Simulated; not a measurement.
# Na_i (6-fold void) (−1) in a 60-atom cell of Na3BrO (Pm-3m)

Wanted: the geometry of Na_i (6-fold void) at charge −1 in Na3BrO (Pm-3m), and the states that it brings. We take a cell of 60 host atoms with 1 Na put in.

Main program and level: unnamed code; plane-wave PAW DFT, PBEsol; relaxation and single points of a defect supercell at fixed charge in a uniform background.

### 1. Starting point

The cell holds 61 atoms: 37 Na, 12 Br and 12 O. Cell: a = 10.156 Å, b = 12.847 Å, c = 9.084 Å, α = 90.0°, β = 90.0°, γ = 108.4°. It derives from Na3BrO (space group Pm-3m). Nearest the centre at fractional (0.833, 0.583, 0.000): Na61 at 0.00 Å, Na9 at 2.27 Å, Br42 at 2.27 Å, Na51 at 2.27 Å, Na36 at 2.27 Å, Br40 at 2.27 Å, Na37 at 2.27 Å, O15 at 3.21 Å. The cell carries charge −1.

Screening for the image-charge correction: ε∞ = 3.26, ε0 = 9.40, from a response run on this crystal (DFPT, PBEsol) at that run's own cell.

The cell's shortest repeat is 9.1 Å.

### 2. Geometry, PBEsol

Random displacements of about 0.05 Å break the site symmetry at the start, so that the relaxation can reach a distorted minimum if there is one. Forces are taken at one point at (¼, ¼, ¼). The cell holds 1 electron more than the neutral one, with a uniform background that keeps it neutral on the whole.

qm1.relax/input.yaml reads:

```yaml
crystal:
  lattice:
    - [9.08406599, 4.54203299, 0.0]
    - [-9.08406599, 9.08406599, 0.0]
    - [0.0, 0.0, 9.08406599]
  atoms:
    - { symbol: Na, position: [0.16666667, 0.16666667, 0.25] }
    - { symbol: Na, position: [0.5, 0.0, 0.25] }
    - { symbol: Na, position: [0.83333333, 0.33333333, 0.25] }
    - { symbol: Na, position: [0.16666667, 0.41666667, 0.25] }
    - { symbol: Na, position: [0.5, 0.25, 0.25] }
    - { symbol: Na, position: [0.83333333, 0.08333333, 0.25] }
    - { symbol: Na, position: [0.0, 0.25, 0.0] }
    - { symbol: Na, position: [0.33333333, 0.08333333, 0.0] }
    - { symbol: Na, position: [0.66666667, 0.41666667, 0.0] }
    - { symbol: Br, position: [0.0, 0.0, 0.0] }
    - { symbol: Br, position: [0.33333333, 0.33333333, 0.0] }
    - { symbol: Br, position: [0.66666667, 0.16666667, 0.0] }
    - { symbol: O, position: [0.0, 0.25, 0.25] }
    - { symbol: O, position: [0.33333333, 0.08333333, 0.25] }
    - { symbol: O, position: [0.66666667, 0.41666667, 0.25] }
    - { symbol: Na, position: [0.16666667, 0.16666667, 0.75] }
    - { symbol: Na, position: [0.5, 0.0, 0.75] }
    - { symbol: Na, position: [0.83333333, 0.33333333, 0.75] }
    - { symbol: Na, position: [0.16666667, 0.41666667, 0.75] }
    - { symbol: Na, position: [0.5, 0.25, 0.75] }
    - { symbol: Na, position: [0.83333333, 0.08333333, 0.75] }
    - { symbol: Na, position: [0.0, 0.25, 0.5] }
    - { symbol: Na, position: [0.33333333, 0.08333333, 0.5] }
    - { symbol: Na, position: [0.66666667, 0.41666667, 0.5] }
    - { symbol: Br, position: [0.0, 0.0, 0.5] }
    - { symbol: Br, position: [0.33333333, 0.33333333, 0.5] }
    - { symbol: Br, position: [0.66666667, 0.16666667, 0.5] }
    - { symbol: O, position: [0.0, 0.25, 0.75] }
    - { symbol: O, position: [0.33333333, 0.08333333, 0.75] }
    - { symbol: O, position: [0.66666667, 0.41666667, 0.75] }
    - { symbol: Na, position: [0.16666667, 0.66666667, 0.25] }
    - { symbol: Na, position: [0.5, 0.5, 0.25] }
    - { symbol: Na, position: [0.83333333, 0.83333333, 0.25] }
    - { symbol: Na, position: [0.16666667, 0.91666667, 0.25] }
    - { symbol: Na, position: [0.5, 0.75, 0.25] }
    - { symbol: Na, position: [0.83333333, 0.58333333, 0.25] }
    - { symbol: Na, position: [0.0, 0.75, 0.0] }
    - { symbol: Na, position: [0.33333333, 0.58333333, 0.0] }
    - { symbol: Na, position: [0.66666667, 0.91666667, 0.0] }
    - { symbol: Br, position: [0.0, 0.5, 0.0] }
    - { symbol: Br, position: [0.33333333, 0.83333333, 0.0] }
    - { symbol: Br, position: [0.66666667, 0.66666667, 0.0] }
    - { symbol: O, position: [0.0, 0.75, 0.25] }
    - { symbol: O, position: [0.33333333, 0.58333333, 0.25] }
    - { symbol: O, position: [0.66666667, 0.91666667, 0.25] }
    - { symbol: Na, position: [0.16666667, 0.66666667, 0.75] }
    - { symbol: Na, position: [0.5, 0.5, 0.75] }
    - { symbol: Na, position: [0.83333333, 0.83333333, 0.75] }
    - { symbol: Na, position: [0.16666667, 0.91666667, 0.75] }
    - { symbol: Na, position: [0.5, 0.75, 0.75] }
    - { symbol: Na, position: [0.83333333, 0.58333333, 0.75] }
    - { symbol: Na, position: [0.0, 0.75, 0.5] }
    - { symbol: Na, position: [0.33333333, 0.58333333, 0.5] }
    - { symbol: Na, position: [0.66666667, 0.91666667, 0.5] }
    - { symbol: Br, position: [0.0, 0.5, 0.5] }
    - { symbol: Br, position: [0.33333333, 0.83333333, 0.5] }
    - { symbol: Br, position: [0.66666667, 0.66666667, 0.5] }
    - { symbol: O, position: [0.0, 0.75, 0.75] }
    - { symbol: O, position: [0.33333333, 0.58333333, 0.75] }
    - { symbol: O, position: [0.66666667, 0.91666667, 0.75] }
    - { symbol: Na, position: [0.833333, 0.583333, 0.0] }
  host:
    repeats: [1, 2, 2]
    atoms:
      - { symbol: Na, position: [0.16666667, 0.33333333, 0.5] }
      - { symbol: Na, position: [0.5, 0.0, 0.5] }
      # ... 13 more atoms of the perfect host
total_charge: -1
basis:
  ecutwfc: 420
  xc_grid: 2
hamiltonian:
  xc: pbesol
kpoints:
  mp_grid: { grid: [1, 1, 1], shift: [0.25, 0.25, 0.25] }
scf:
  occupations: { method: fixed }
  max_iter: 100
output:
  forces: true
  charged_corrections:
    epsilon: 3.26
    static_epsilon: 9.4
    defect_position: [0.833333, 0.583333, 0.0]
relax:
  f_tol: 0.02
  max_steps: 80
  random_displacement: { amplitude: 0.05, seed: 6572 }
checkpoint:
  write: "../qm1.relax.run"
  compress: false
  write_wavefunctions: true
  write_every: 100000
```

Run with:

```sh
> dft run input.yaml --threads 4 --pin off --max-ram 7536MiB --backend cpu --events-out ev --progress --plain --runs-dir out
```

Numbers of over 12 decimals in the logs are rounded to 6 here.

The log of the run:

```text
[... repeated set-up lines and file paths are left out, and long positions are rounded to six places ...]
Engine: dft, aarch64-unknown-linux-gnu
Pseudopotentials: kind: paw
Pseudopotential: Na, paw, valence charge 9, recommended cutoff 420 eV (normal), Na.paw
Pseudopotential: Br, paw, valence charge 7, recommended cutoff 420 eV (normal), Br.paw
Pseudopotential: O, paw, valence charge 6, recommended cutoff 420 eV (normal), O.paw
Functional definition: PBEsol
  exchange = pbesol_x
  correlation = pbesol_c
Crystal: 61 atoms, lattice volume = 1124.429 Å³
Basis set: ecut = 420 eV, 22007 PW (Γ), exchange–correlation on 144×180×128 points (8 copies of the dense FFT grid, shifted against one another)
Bands: 306, of which v1, the nominal top of the filled ones, is band 245 counted from 1 (244 counted from 0)
Symmetry: 1 space group operations
k-points: 1
Non-local potential: Na, projectors of the file, l = 0: 3, l = 1: 2, l = 2: 1
Non-local potential: Br, projectors of the file, l = 0: 2, l = 1: 2, l = 2: 2
Non-local potential: O, projectors of the file, l = 0: 2, l = 1: 2, l = 2: 1
PAW form: soft (Blöchl's): semilocal exchange-correlation on the pseudo side does not see the compensation charge
PAW frozen core: Na, regenerated for the run's functional, and the local potential with it (the file was generated under x = pbe(κ = 0.804, μ = 0.219515), c = pbe(β = 0.066725))
PAW frozen core: Br, regenerated for the run's functional, and the local potential with it (the file was generated under x = pbe(κ = 0.804, μ = 0.219515), c = pbe(β = 0.066725))
PAW frozen core: O, regenerated for the run's functional, and the local potential with it (the file was generated under x = pbe(κ = 0.804, μ = 0.219515), c = pbe(β = 0.066725))
PAW one-centre angular grid: Na, 110 points (default); XC on 64 Gauss nodes
PAW one-centre angular grid: Br, 110 points (default); XC on 64 Gauss nodes
PAW one-centre angular grid: O, 110 points (default); XC on 64 Gauss nodes
Initial density: superposition of atomic densities (neutral atoms scaled as one to the charged cell's electrons: chi_scale 0, normalization atom), corrected by the library's trained network
Initial wavefunctions: pseudopotential atomic-orbital guess
Functional: x = pbesol(κ = 0.804, μ = 0.123457), c = pbesol(β = 0.046)
SCF iter   1: F=—  HF=-94216.404965 eV  |F-HF|=—  |Δ(HF+E_count)|=         —  Δρ=1.22e-2  dr2=1.55e0  ethr=1.77e-3  ⟨swp⟩=5.0  Hψ=870  notcnv=0  defer=59
preconditioner: auto → Resta (q_TF=auto, 2.376 Å⁻¹)  ε∞=4.0  [insulator: Δε(μ)=0.598 eV  Ē_g=7.770 eV  n_scr=252 (ndim 8)  ℏωp=13.4 eV  f_vac=0.013  ε∞_Penn≈4.0]
SCF iter   2: F=—  HF=-94216.033720 eV  |F-HF|=—  |Δ(HF+E_count)|=   3.71e-1  Δρ=4.99e-3  dr2=2.42e-1  ethr=3.16e-4  ⟨swp⟩=2.0  Hψ=424  notcnv=0  defer=59
SCF iter   3: F=—  HF=-94215.990153 eV  |F-HF|=—  |Δ(HF+E_count)|=   4.36e-2  Δρ=1.84e-3  dr2=5.45e-2  ethr=4.93e-5  ⟨swp⟩=2.0  Hψ=336  notcnv=0  defer=59
SCF iter   4: F=—  HF=-94215.985108 eV  |F-HF|=—  |Δ(HF+E_count)|=   5.05e-3  Δρ=8.63e-4  dr2=1.15e-2  ethr=1.11e-5  ⟨swp⟩=2.0  Hψ=291  notcnv=0  defer=59
SCF iter   5: F=—  HF=-94215.984551 eV  |F-HF|=—  |Δ(HF+E_count)|=   5.57e-4  Δρ=3.03e-4  dr2=1.27e-3  ethr=2.35e-6  ⟨swp⟩=3.0  Hψ=444  notcnv=0  defer=59
SCF iter   6: F=—  HF=-94215.983537 eV  |F-HF|=—  |Δ(HF+E_count)|=   1.01e-3  Δρ=1.19e-4  dr2=1.83e-4  ethr=2.60e-7  ⟨swp⟩=2.0  Hψ=398  notcnv=0  defer=58
SCF iter   7: F=—  HF=-94215.983577 eV  |F-HF|=—  |Δ(HF+E_count)|=   3.97e-5  Δρ=2.49e-5  dr2=1.17e-5  ethr=3.73e-8  ⟨swp⟩=2.0  Hψ=329  notcnv=0  defer=59
SCF iter   8: F=-94215.983581 eV  HF=-94215.983581 eV  |F-HF|=7.27e-7  |Δ(HF+E_count)|=   4.30e-6  Δρ=1.25e-5  dr2=1.91e-6  ethr=2.04e-9  ⟨swp⟩=4.0  Hψ=868  notcnv=0
SCF 1 converged in 8 iterations: F = -94215.983581 eV  dr2 = 1.91e-6
  greatest PAW one-centre occupation: 1.001 electrons in one spin orbital (limit 2), on the Na atom at site 60 (counted from 0), in its partial waves of l = 1
relax step   1: F+E_penalty+E_count = -94215.98358061 eV  Δ(F+E_penalty+E_count) = +0.000e0 eV  max|allowed force component| = 3.703e0 eV/Å  Δτ_max = 0.0000 Å  (8 SCF iters, dr2 threshold 1.00e-5 eV, accepted)
[... the SCF cycles and remarks between the steps are left out from here to the last step ...]
relax step   2: F+E_penalty+E_count = -94217.52289922 eV  Δ(F+E_penalty+E_count) = -1.539e0 eV  max|allowed force component| = 1.414e0 eV/Å  Δτ_max = 0.1969 Å  (5 SCF iters, dr2 threshold 1.00e-4 eV, accepted)
relax step   3: F+E_penalty+E_count = -94218.55580678 eV  Δ(F+E_penalty+E_count) = -1.033e0 eV  max|allowed force component| = 6.262e-1 eV/Å  Δτ_max = 0.1988 Å  (6 SCF iters, dr2 threshold 1.00e-4 eV, accepted)
relax step   4: F+E_penalty+E_count = -94218.88338153 eV  Δ(F+E_penalty+E_count) = -3.276e-1 eV  max|allowed force component| = 1.220e-1 eV/Å  Δτ_max = 0.2000 Å  (6 SCF iters, dr2 threshold 5.72e-5 eV, accepted)
relax step   5: F+E_penalty+E_count = -94218.92669301 eV  Δ(F+E_penalty+E_count) = -4.331e-2 eV  max|allowed force component| = 1.526e-1 eV/Å  Δτ_max = 0.2000 Å  (8 SCF iters, dr2 threshold 9.31e-7 eV, accepted)
relax step   6: F+E_penalty+E_count = -94218.97367411 eV  Δ(F+E_penalty+E_count) = -4.698e-2 eV  max|allowed force component| = 1.691e-1 eV/Å  Δτ_max = 0.1951 Å  (8 SCF iters, dr2 threshold 1.45e-6 eV, accepted)
relax step   7: F+E_penalty+E_count = -94219.02621591 eV  Δ(F+E_penalty+E_count) = -5.254e-2 eV  max|allowed force component| = 1.230e-1 eV/Å  Δτ_max = 0.1951 Å  (6 SCF iters, dr2 threshold 2.86e-5 eV, accepted)
relax step   8: F+E_penalty+E_count = -94219.08095658 eV  Δ(F+E_penalty+E_count) = -5.474e-2 eV  max|allowed force component| = 1.346e-1 eV/Å  Δτ_max = 0.1968 Å  (7 SCF iters, dr2 threshold 8.00e-6 eV, accepted)
relax step   9: F+E_penalty+E_count = -94219.12885954 eV  Δ(F+E_penalty+E_count) = -4.790e-2 eV  max|allowed force component| = 1.554e-2 eV/Å  Δτ_max = 0.1886 Å  (6 SCF iters, dr2 threshold 9.58e-6 eV, accepted)
relax step  10: F+E_penalty+E_count = -94219.12886248 eV  Δ(F+E_penalty+E_count) = -2.940e-6 eV  max|allowed force component| = 1.566e-2 eV/Å  Δτ_max = 0.0000 Å  (4 SCF iters, accepted)
relax step  11: F+E_penalty+E_count = -94219.12942910 eV  Δ(F+E_penalty+E_count) = -5.666e-4 eV  max|allowed force component| = 3.092e-2 eV/Å  Δτ_max = 0.0668 Å  (8 SCF iters, accepted)
relax step  12: F+E_penalty+E_count = -94219.13078874 eV  Δ(F+E_penalty+E_count) = -1.360e-3 eV  max|allowed force component| = 3.331e-3 eV/Å  Δτ_max = 0.0175 Å  (5 SCF iters, dr2 threshold 9.56e-7 eV, accepted)
iter 1 solved again at ethr=1.19e-10 eV; its pass at ethr=3.10e-3 eV (dr2=5.82e-7 eV) is discarded
SCF iter   1: F=—  HF=-94219.130619 eV  |F-HF|=—  |Δ(HF+E_count)|=         —  Δρ=8.27e-6  dr2=5.90e-7  ethr=1.19e-10  ⟨swp⟩=2.0  Hψ=862  notcnv=0  defer=55
SCF iter   2: F=—  HF=-94219.130789 eV  |F-HF|=—  |Δ(HF+E_count)|=   1.70e-4  Δρ=4.73e-6  dr2=2.46e-7  ethr=1.19e-10  ⟨swp⟩=3.0  Hψ=613  notcnv=0  defer=55
SCF iter   3: F=-94219.130789 eV  HF=-94219.130789 eV  |F-HF|=1.54e-8  |Δ(HF+E_count)|=   7.12e-8  Δρ=2.62e-6  dr2=9.03e-8  ethr=2.04e-11  ⟨swp⟩=2.0  Hψ=800  notcnv=0
SCF 13 converged in 3 iterations: F = -94219.130789 eV  dr2 = 9.03e-8
relax step  13: F+E_penalty+E_count = -94219.13078880 eV  Δ(F+E_penalty+E_count) = -5.904e-8 eV  max|allowed force component| = 3.293e-3 eV/Å  Δτ_max = 0.0000 Å  (3 SCF iters, accepted)
NSCF: frozen V_eff on 1 k-points
the band table was solved once a step of the walk had ended and its energy, with any forces and stress, was formed, with the checks that follow a solve (1260 applications of the Hamiltonian). They found nothing against the state; [...]
SCF converged after 3 iterations
Free energy (F): -94219.130789 eV
Harris-Foulkes:  -94219.130789 eV  (|F-HF|=1.54e-8)
Internal energy: -94219.130789 eV  (E = F + TS)
E sigma→0 (E₀):  -94219.130789 eV
Fermi energy:    6.304458 eV
--- Per-component energies (eV) ---
  E_band       = -7739.455542
  E_kinetic    = 8198.539604
  E_local      = -54778.747464  (includes V_loc(G=0)·N_el)
  E_nonlocal   = 5728.188735
  E_hartree    = 19680.262649
  E_xc         = -5469.117672
  E_vxc        = -4252.611247  (∫ρ·V_xc dr)
  E_paw        = -37631.187175  (= ΣΔE_a)
  E_vpaw       = -1995.376916  (= ΣTr[D̂ρ^β])
  E_aug_tail   = 0.028040  (compensation charges beyond the density's cutoff)
  E_ewald      = -29950.651874
  E_core_change = 3.554368  (= ΣΔE_core)
  E_smearing   = -0.000000  (= −TS)
  E_closure    = 0.000000  (closes the sum)
  E_deformation_potential = -11.616308  (in the stress; not in F)
  Σ components = -94219.130789   (vs F -94219.130789, Δ=0.00e0)
--- Forces (eV/Å), atoms counted from 1 ---
  atom   1  Na    -0.00034089     0.00000545    -0.00037066
  atom   2  Na     0.00085002     0.00024065    -0.00061014
  [... 6 atoms left out ...]
  atom   9  Na    -0.00010200    -0.00066851     0.00028827
  [... 5 atoms left out ...]
  atom  15  O     -0.00023860    -0.00009270     0.00006882
  [... 14 atoms left out ...]
  atom  30  O      0.00031154    -0.00085134     0.00054515
  [... 5 atoms left out ...]
  atom  36  Na    -0.00028359    -0.00008226    -0.00087114
  atom  37  Na     0.00038403    -0.00107701     0.00036593
  [... 2 atoms left out ...]
  atom  40  Br    -0.00056018    -0.00031421    -0.00089454
  [... 1 atom left out ...]
  atom  42  Br    -0.00009759     0.00023756    -0.00005222
  atom  43  O     -0.00010622     0.00076189     0.00061003
  [... 7 atoms left out ...]
  atom  51  Na    -0.00156940     0.00003804     0.00046027
  [... 9 atoms left out ...]
  atom  61  Na     0.00050992    -0.00106730     0.00328764
  max |Σ_I F_I| component: 3.13e-4 eV/Å
--- Charged-cell corrections in eV (Makov–Payne, q = -1.000 e, ε = 9.400) ---
  F (periodic)     = -94219.130789  (uncorrected; the corrections below are reported, never added to it)
  E_corr1          = +0.204511  (monopole, q²α_M/2εL)
  F Makov-Payne    = -94218.926277  (F + E_corr1; no measured alignment; for a localised charge, not one spread in a band: unchecked)
  no potential alignment in this run, which stands beside a crystal: run the host's input off dft write-host-input, and read the two finished runs by dft place-levels (neither reads a slab, a wire or a sheet, whose cell leaves a vacuum)
--- Band table (eV) ---
  k-point 0: bands = ["-47.1104", "-47.0496", "-46.7012", "-46.7002", [... 298 left out ...] "11.3320", "11.3469", "11.4139", "11.4698"]
--- Relaxed structure (13 steps of the walk, 13 accepted, 0 SCFs on fresh bases) ---
  F+E_penalty+E_count = -94219.13078880 eV   max|allowed force component| = 3.293e-3 eV/Å
  atoms:
    - { symbol: Na, position: [0.165537, 0.164050, 0.254029] }
    - { symbol: Na, position: [0.501183, 0.003113, 0.254164] }
    [... 6 atoms left out ...]
    - { symbol: Na, position: [0.646596, 0.395087, 0.008183] }
    [... 5 atoms left out ...]
    - { symbol: O, position: [0.666441, 0.415615, 0.253898] }
    [... 14 atoms left out ...]
    - { symbol: O, position: [0.685763, 0.435163, 0.753719] }
    [... 5 atoms left out ...]
    - { symbol: Na, position: [0.833389, 0.583574, 0.253933] }
    - { symbol: Na, position: [0.019715, 0.771680, 0.008153] }
    [... 2 atoms left out ...]
    - { symbol: Br, position: [0.015662, 0.490366, 0.015252] }
    [... 1 atom left out ...]
    - { symbol: Br, position: [0.651270, 0.677026, 0.015103] }
    - { symbol: O, position: [0.000300, 0.751550, 0.254181] }
    [... 7 atoms left out ...]
    - { symbol: Na, position: [0.833827, 0.584139, 0.621566] }
    [... 9 atoms left out ...]
    - { symbol: Na, position: [0.833005, 0.583084, -0.114250] }
```

Run time: 3.1 min. Hardware: 4 threads of Arm Neoverse V1, shared host; peak memory 2.1 GiB; 12 min of CPU time.

Step by step:

```tsv
step	energy less that of the first step (eV)	largest force component (eV/Å)
1	0.0000	3.7032
2	-1.5393	1.4138
3	-2.5722	0.6262
4	-2.8998	0.1220
5	-2.9431	0.1526
6	-2.9901	0.1691
7	-3.0426	0.1230
8	-3.0974	0.1346
9	-3.1453	0.0155
10	-3.1453	0.0157
11	-3.1458	0.0309
12	-3.1472	0.0033
13	-3.1472	0.0033
```

The atoms that moved most (Å, from the sites as typed, ahead of the random displacement, the mean shift of all atoms taken out):

```tsv
atom	dx	dy	dz	length
Na51	-0.001	0.007	-1.166	1.166
Na61	0.001	-0.006	-1.037	1.037
Na9	0.016	-0.290	0.075	0.300
Na37	-0.016	0.284	0.075	0.294
Na52	-0.016	0.293	-0.001	0.293
Na24	0.016	-0.285	-0.001	0.286
Br40	0.232	-0.019	0.139	0.271
Br42	-0.232	0.022	0.138	0.271
```

The largest force component ends at 0.0033 eV/Å, within the tolerance of 0.02 eV/Å. The energy fell by 3.15 eV, counted from the randomly displaced start.

Neighbours of Na61 at the end:

```tsv
atom	distance (Å)
O30	2.343
O58	2.352
Na51	2.400
Br40	2.764
Br42	2.766
Na9	2.786
Na37	2.792
Na36	3.345
Na47	3.370
Na46	3.377
Na18	3.397
```

(Continued in part 2 of 2.)

[Logs are printed without paths, hosts, clocks, repeated set-up lines and the standing remarks that a program may print on its own settings, such as how far it seeks lower states.]

[Hosts, paths, dates, database ids (printed as entryN), source tags and the programs' standing remarks are cut or masked in the printed files.]

[A defect's name tells the site on which it was built; relaxed atoms can leave that site.]

[For some hosts the program warned that the k-mesh of the response run may be too coarse for force constants and the static dielectric constant; such warnings are not shown here.]
